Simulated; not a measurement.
# Polarisability and absorbance of two-dimensional MnH2S2 (model structure), part 2 of 2

A sheet has no bulk dielectric constant, so the results for MnH2S2 (model structure) are given per area. The structure is a model built here, which may or may not match a known phase.

DFT, PBE, plane-wave PAW, default files, scalar-relativistic, independent-particle optical response without local fields.

So far: Starting point; Relaxation.

## 3. Ground state and bands

The self-consistent density comes first; it also tells whether there is a gap, which decides the occupations and the need for a Drude term.

This step: DFT, PBE, plane-wave PAW, default files, scalar-relativistic, ground state.

The cell differs from the one that the last finished run ended in (c 33.477 → 20.160 Å).

input.yaml reads:

```yaml
crystal:
  lattice:
    - [3.9718697548, 0.0, 0.0]
    - [-1.9859348774, 3.4397401081, 0.0]
    - [0.0, 0.0, 20.16]
  atoms:
    - { symbol: Mn, position: [0.0, 0.0, 0.5], spin: 4.0 }
    - { symbol: S, position: [0.3333333333, 0.6666666667, 0.4391907078] }
    - { symbol: S, position: [0.6666666667, 0.3333333333, 0.5608092922] }
    - { symbol: H, position: [0.3333333333, 0.6666666667, 0.3720353499] }
    - { symbol: H, position: [0.6666666667, 0.3333333333, 0.6279646501] }
magnetization:
  spin_polarized: true
kpoints:
  mp_grid: { grid: [8, 8, 1] }
  band_path:
    path:
      - [0.0, 0.0, 0.0]
      - [0.5, 0.0, 0.0]
      - [0.33333333, 0.33333333, 0.0]
      - [0.0, 0.0, 0.0]
    npoints: 20
scf:
  occupations: { method: fermi_dirac, width: 0.05 }
  n_extra_bands: 11
hamiltonian:
  xc: pbe
  pseudopotentials: { kind: paw }
output:
  forces: true
  stress: true
  populations: true
  write_bands: true
  write_density: true
  write_potential: true
  elf: true
  volumetric_format: npy
```

Command:

```
$ dft run input.yaml --threads 4 --pin off --max-ram 8192MiB --backend cpu --events-out ev --progress --plain --runs-dir out
```

Numbers of over 12 decimals in the logs are rounded to 6 here.

The program printed:

```text
[...]
Crystal: 5 atoms, lattice volume = 275.430 Å³
Basis set: ecut = 420 eV, 5443 PW (Γ), exchange–correlation on 54×54×270 points (8 copies of the dense FFT grid, shifted against one another)
Bands: 26, of which v1, the nominal top of the filled ones, is band 15 counted from 1 (14 counted from 0)
Symmetry: 12 space group operations
[...]
k-points: 10 of 64
[...]
Starting moments: Σ|m| = 4 μB on 1 of 5 sites
[...]
SCF iter   1: F=—  HF=-5736.180169 eV  |F-HF|=—  |Δ(HF+E_count)|=         —  Δρ=2.67e-2 (↑2.67e-2 ↓2.07e-2)  dr2=2.16e0  dr2_m=9.72e-1  M=5.000 μB ∫|m|=5.000 μB  β_m=0.30  ethr=3.10e-3  ⟨swp⟩=8.7  Hψ=3117  notcnv=0  defer=5
[...]
SCF iter   9: F=-5735.799237 eV  HF=-5735.799237 eV  |F-HF|=4.04e-9  |Δ(HF+E_count)|=   2.49e-7  Δρ=1.13e-6 (↑1.13e-6 ↓1.08e-6)  dr2=2.45e-9  dr2_m=2.51e-9  M=5.000 μB ∫|m|=5.000 μB  ethr=3.41e-10  ⟨swp⟩=15.4  Hψ=4046  notcnv=0
SCF 1 converged in 9 iterations: F = -5735.799237 eV  dr2 = 2.45e-9
[...]
WARN: The output density's exchange-correlation potential varies sharply where the density is thin. Do not read a vacuum level from v_tot or v_xc, or from such a field of the output density. On a cell that repeats whose density bears no net charge and no dipole along the vacuum's axis use v_es (v_loc + v_h of the components); under efield.dipole_correction with no amplitude use v_es + v_field, which holds any externa [...]
NSCF: frozen V_eff on 61 k-points
SCF converged after 9 iterations
Magnetization: 4.9999 μB (17.0000 up, 12.0000 down)
Absolute magnetization: 5.0003 μB (∫|ρ↑−ρ↓|, with the PAW one-centre terms)
[...]
Per-site moments (μB) at R_I (Å): [(4.322441, 1.072615), (0.024925, 0.558464), (0.024925, 0.558464), (0.00989258, 0.558464), (0.00989258, 0.558464)]
Free energy (F): -5735.799237 eV
[...]
Internal energy: -5735.799204 eV  (E = F + TS)
E sigma→0 (E₀):  -5735.799220 eV
Entropy (-TS):   -0.000033 eV (-0.007 meV/atom)
Fermi energy:    -0.622680 eV
[...]
--- Forces (eV/Å), atoms counted from 1 ---
  atom   1  Mn     0.00000000     0.00000000     0.00000000
  atom   2  S      0.00000000     0.00000000    -0.00162872
  atom   3  S      0.00000000    -0.00000000     0.00162872
  atom   4  H     -0.00000000    -0.00000000     0.00066159
  atom   5  H      0.00000000     0.00000000    -0.00066159
  max |Σ_I F_I| component: 2.17e-19 eV/Å
--- Stress (GPa, compression-positive) ---
        0.002895       0.000000       0.000000
        0.000000       0.002895       0.000000
        0.000000       0.000000       0.000414
  P = ⅓ Tr σ = 0.0021 GPa (0.021 kbar)
--- Band table (eV; the first three rows and the last of 20) ---
  k-point 0 ↑: bands = [... 11 lower, -3.7618, -3.6520, -2.6372, -2.6372, -1.0445, -1.0445, 0.9166, 1.6448, ... 7 higher]
  k-point 1 ↑: bands = [... 11 lower, -3.8603, -3.6821, -2.9825, -2.6938, -1.4341, -1.0912, 1.2574, 1.8451, ... 7 higher]
  k-point 2 ↑: bands = [... 11 lower, -4.0404, -3.7192, -3.3096, -2.9449, -2.0435, -1.1218, 1.8548, 2.2314, ... 7 higher]
  k-point 9 ↓: bands = [... 11 lower, -3.5535, 0.2616, 0.4747, 0.4861, 1.3080, 1.3224, 3.1906, 3.4154, ... 7 higher]
--- Löwdin populations: 5 sites ---
  site symbol       q [e]    m [muB]
     0     Mn     13.9242     4.5950
     1      S      6.5437     0.1619
     2      S      6.5437     0.1619
     3      H      0.8537     0.0156
     4      H      0.8537     0.0156
  spilling = 0.009685 (of n_electrons = 29.000000)
```

Run time: 3.9 s. Hardware: 4 threads of Intel Xeon 6975P-C (Granite Rapids), shared host; peak memory 0.9 GiB.

Reading the cycles: dr2 is the Hartree energy of the density residual (eV), the measure of convergence; HF is the Harris–Foulkes estimate of the energy, which meets the free energy F at convergence.

Read-outs, printed or worked out from the files:

| Item | Value |
| --- | --- |
| free energy | -5735.7992 eV |
| Fermi energy | -0.6227 eV |
| gap by band count | 0.8049 eV |
| magnetization | 5.000 μB |
| absolute magnetization | 5.000 μB |
| site moments | 4.322, 0.02493, 0.02493, 0.009893, 0.009893 μB |
| electrons | 29 |
| symmetry operations | 12 |
| gap on the path | 0.8049 eV |

There is a gap, 0.80 eV on the path, so no carriers' term is needed.

Both spins together. The electronic bands at the labelled points (eV, zero at the Fermi level; v1 is the highest filled band, c1 the lowest empty one):

```csv
point,v4,v3,v2,v1,c1,c2,c3,c4
Γ,-1.82,-1.82,-0.42,-0.42,0.74,0.85,0.85,1.54
halfway,-2.32,-2.31,-1.42,-0.50,0.62,1.07,1.20,1.66
M,-2.95,-2.75,-1.81,-0.45,0.38,1.17,1.25,1.88
halfway,-2.85,-2.83,-1.61,-0.91,0.69,1.14,1.17,1.92
K,-2.89,-2.89,-1.39,-1.39,0.99,1.07,1.07,1.93
halfway,-2.46,-2.42,-1.16,-0.91,0.81,0.96,1.24,1.80
Γ,-1.82,-1.82,-0.42,-0.42,0.74,0.85,0.85,1.54
```

Spin density in the ca plane at fractional y = 0.333, with atoms of S and H within 0.2 Å of it.

Ten even steps from '0' (0.000 e/Å³) to '9' (0.075 e/Å³), each cell a mean:
```
00000000000000000000000001121012100000000000
00000000000000000000000000000035310000000000
00000000000000000000000000000122102100000000
00000000000000000000000000000111002100000000
00000000000000000000000000000135311000000000
00000000000000000000000000111012100000000000
00000000000000000000000001354210000000000000
00000000000000000000000101498420000000000000
00000000000000000000000101599520000000000000
00000000000000000000000001365210000000000000
```
Atoms in or near the plane, at fractional coordinates: S at (0.56, 0.67), H at (0.63, 0.67).

Valence density in the ca plane at fractional y = 0.333, with atoms of S and H within 0.2 Å of it. It is the smooth field of the valence electrons, not physical close to the nuclei.

Ten steps, logarithmic in the rise over the least value, from '0' (0.0 e/Å³) to '9' (1.3 e/Å³), each cell a mean:
```
00000000000000001234454456787653210000000000
00000000000000000122333468999876421000000000
00000000000000000011222468989999631000000000
00000000000000000011222468979999731000000000
00000000000000000112333468999877521000000000
00000000000000001233444456887654310000000000
00000000000000012345666555665432100000000000
00000000000000012356776655443211000000000000
00000000000000012356777655443211000000000000
00000000000000012345666555555432100000000000
```
Atoms in or near the plane, at fractional coordinates: S at (0.56, 0.67), H at (0.63, 0.67).

## 4. Spectrum

The spectrum is a sum over vertical transitions between filled and empty bands at the fixed density, so many empty bands are needed.

This step: DFT, PBE, plane-wave PAW, default files, scalar-relativistic, independent-particle optical response without local fields.

input.yaml, the sections that differ from step 3:

```yaml
kpoints:
  mp_grid: { grid: [8, 8, 1] }
scf:
  occupations: { method: gaussian, width: 0.02 }
output:
  optics:
    e_range: [0, 20]
    de: 0.05
    sigma: 0.15
    nscf_kmesh: { grid: [12, 12, 1] }
    bands: { spectra_wanted_up_to: 20 }
# crystal, magnetization, hamiltonian: as in step 3
```

The program printed:

```text
[...]
Crystal: 5 atoms, lattice volume = 275.430 Å³
Basis set: ecut = 420 eV, 5443 PW (Γ)
Bands: 22, of which v1, the nominal top of the filled ones, is band 15 counted from 1 (14 counted from 0)
Symmetry: 12 space group operations
[...]
k-points: 10 of 64
[...]
Starting moments: Σ|m| = 4 μB on 1 of 5 sites
[...]
SCF iter   1: F=—  HF=-5736.179197 eV  |F-HF|=—  |Δ(HF+E_count)|=         —  Δρ=2.68e-2 (↑2.68e-2 ↓2.07e-2)  dr2=2.16e0  dr2_m=9.78e-1  M=5.000 μB ∫|m|=5.000 μB  β_m=0.30  ethr=3.10e-3  ⟨swp⟩=8.9  Hψ=2664  notcnv=0
[...]
SCF iter  13: F=-5735.799289 eV  HF=-5735.799289 eV  |F-HF|=1.82e-11  |Δ(HF+E_count)|=  7.28e-12  Δρ=1.15e-8 (↑1.15e-8 ↓3.79e-9)  dr2=4.48e-13  dr2_m=4.44e-14  M=5.000 μB ∫|m|=5.000 μB  ethr=1.00e-12  ⟨swp⟩=9.0  Hψ=1929  notcnv=0
SCF 1 converged in 13 iterations: F = -5735.799289 eV  dr2 = 4.48e-13
[...]
output.optics: what the bands over the 111 summed would add to eps1, eps2 and the energy-loss function is held between a lower and an upper bound (6 Lanczos steps). eps1, eps2 and their loss function (loss_summed_bands) are given on every row as the summed bands alone make them. Along an axis, on a row where the two bounds hold the loss function to about 1 % of the greater of itself and 0.5 % of |1/eps|, its cell (loss_completed) is given, with the completed eps1 and eps2 that it is formed of (a cell that is left empty reads nan in the table and null in the record). The two bounds hold it so along every axis on all 401 rows up to 20.000 eV. [rest of the remark cut]
SCF converged after 13 iterations
Magnetization: 5.0000 μB (17.0000 up, 12.0000 down)
Absolute magnetization: 5.0004 μB (∫|ρ↑−ρ↓|, with the PAW one-centre terms)
[...]
Per-site moments (μB) at R_I (Å): [(4.322470, 1.072615), (0.024929, 0.558464), (0.024929, 0.558464), (0.00989111, 0.558464), (0.00989111, 0.558464)]
Free energy (F): -5735.799289 eV
[...]
Internal energy: -5735.799289 eV  (E = F + TS)
E sigma→0 (E₀):  -5735.799289 eV
Fermi energy:    -0.642150 eV
[...]
--- Band table (eV; the first three rows and the last of 20) ---
  k-point 0 ↑: bands = [... 11 lower, -3.7617, -3.6519, -2.6371, -2.6371, -1.0445, -1.0445, 0.9175, 1.6455, ... 3 higher]
  k-point 1 ↑: bands = [... 11 lower, -3.8603, -3.6821, -2.9824, -2.6937, -1.4340, -1.0911, 1.2585, 1.8475, ... 3 higher]
  k-point 2 ↑: bands = [... 11 lower, -4.0404, -3.7191, -3.3095, -2.9449, -2.0435, -1.1217, 1.8560, 2.2334, ... 3 higher]
  k-point 9 ↓: bands = [... 11 lower, -3.5534, 0.2617, 0.4748, 0.4862, 1.3081, 1.3225, 3.1910, 3.4158, ... 3 higher]
```

The job ended after 24 s (4 threads; peak memory 1.8 GiB).

Numbers from this step:

```
magnetization                                         : 5 μB
site moments                                          : 4.322, 0.02493, 0.02493, 0.009891, 0.009891 μB
static polarisability along x                         : 2.081 Å
onset (0.5 % absorbance, or the direct gap if higher) : 2.514 eV
strongest absorbance peak                             : 7.648 eV
peak absorbance                                       : 11.37 %
least direct gap on the mesh                          : 1.962 eV
bands summed                                          : 111
spectra valid up to                                   : 26.87 eV
program's estimate of the k-sum error in Im epsilon   : 0.05 %
electrons in the f-sum                                : 17.64
```

The absorbance of the free sheet, E ∥ x or y has structure finer than the step of the table below, so its rows give means over 0.5 eV, whole bins alone (the curve runs from 0 to 20 eV). Peaks (eV: height): 7.65: 11.4, 8.50: 9.61, 10.30: 9.91.

The absorbance of the free sheet, E ∥ x or y by photon energy; means over each step:

photon energy (eV), absorbance of the free sheet, E ∥ x or y (%) and a bar:
```
      1.5        0.0 
      2.0        0.0 
      2.5        0.8 ##
      3.0        3.3 ##########
      3.5        3.8 ###########
      4.0        5.7 #################
      4.5        5.2 ###############
      5.0        5.4 ################
      5.5        7.5 ######################
      6.0        8.7 ##########################
      6.5        9.2 ###########################
      7.0        8.9 ##########################
      7.5       10.1 ##############################
      8.0        9.1 ###########################
      8.5        9.0 ###########################
      9.0        9.1 ###########################
      9.5        8.3 #########################
     10.0        8.8 ##########################
     10.5        9.0 ###########################
     11.0        7.7 #######################
     11.5        6.7 ####################
     12.0        6.5 ###################
     12.5        6.8 ####################
     13.0        6.5 ###################
     13.5        6.9 #####################
     14.0        6.3 ###################
     14.5        5.6 #################
     15.0        4.1 ############
     15.5        3.7 ###########
     16.0        3.4 ##########
     16.5        3.5 ##########
     17.0        3.0 #########
     17.5        2.7 ########
     18.0        2.2 #######
     18.5        2.2 #######
     19.0        1.8 #####
     19.5        1.5 ####
```

The Im polarisability per area, E ∥ x or y has structure finer than the step of the table below, so its rows give means over 1 eV, whole bins alone (the curve runs from 0 to 20 eV). Peaks (eV: height): 3.0: 2.00, 4.0: 2.57, 6.1: 2.63, 7.7: 2.64, 8.5: 1.97.

Table of Im polarisability per area, E ∥ x or y by photon energy; means over each step:

```csv
photon energy (eV),"Im polarisability per area, E ∥ x or y (Å)"
1,0
2,0.0490
3,1.49
4,2.21
5,1.94
6,2.47
7,2.22
8,2.07
9,1.73
10,1.52
11,1.19
12,0.946
13,0.863
14,0.768
15,0.463
16,0.354
17,0.291
18,0.214
19,0.150
```

Table of Re polarisability per area, E ∥ x or y by photon energy:

photon energy (eV), Re polarisability per area, E ∥ x or y (Å) and a bar from the least value:
```
      0.0       2.08 ####################
      0.5       2.10 ####################
      1.0       2.18 #####################
      1.5       2.33 ######################
      2.0       2.64 ########################
      2.5       3.49 ##############################
      3.0       2.69 ########################
      3.5       2.84 #########################
      4.0       1.79 ##################
      4.5       1.35 ###############
      5.0       1.57 #################
      5.5       1.34 ###############
      6.0       1.25 ##############
      6.5       0.50 #########
      7.0       0.40 #########
      7.5       0.51 #########
      8.0      -0.43 ###
      8.5      -0.11 #####
      9.0      -0.41 ###
      9.5      -0.39 ###
     10.0      -0.39 ###
     10.5      -0.71 #
     11.0      -0.83 
     11.5      -0.58 ##
     12.0      -0.52 ##
     12.5      -0.62 #
     13.0      -0.61 ##
     13.5      -0.65 #
     14.0      -0.61 ##
     14.5      -0.83 
     15.0      -0.73 #
     15.5      -0.64 #
     16.0      -0.59 ##
     16.5      -0.54 ##
     17.0      -0.57 ##
     17.5      -0.49 ##
     18.0      -0.48 ##
     18.5      -0.46 ###
     19.0      -0.45 ###
     19.5      -0.38 ###
     20.0      -0.35 ###
```

## 5. Outcome

```json
{"gap on the path": "0.805 eV", "static polarisability along x": "2.08 Å", "onset (0.5 % absorbance, or the direct gap if higher)": "2.51 eV", "strongest absorbance peak": "7.65 eV", "peak absorbance": "11.4 %"}
```

What this shows: At this level (PBE, independent particles) the MnH2S2 sheet has a static in-plane polarisability of 2.08 Å and absorbs 0.1 % of green light at normal incidence. The absorbance passes 0.5 % only at 2.51 eV, 0.55 eV above the least direct gap: the lowest transitions are weak or forbidden for this polarisation, or few states take part. In the base run the highest peak of the absorbance is 11.4 % of normally incident light, at 7.65 eV (E ∥ x, up to 20 eV). Excitons and phonon-assisted transitions are missing, and so are local fields; PBE gaps are as a rule too small, which pulls the onset down and the polarisability up. In the base run ε includes the program's bounded estimate of what the bands above those summed add. The magnetic state comes from one start and need not be the lowest. In the base run the cell is 20.2 Å high, and the in-plane polarisability is (ε − 1) times that height over 4π; a run in another cell uses its own height.

[Logs are printed without paths, hosts, clocks, repeated set-up lines and the standing remarks that a program may print on its own settings, such as how far it seeks lower states.]

[Hosts, paths, dates, database ids (printed as entryN), source tags and the programs' standing remarks are cut or masked in the printed files.]
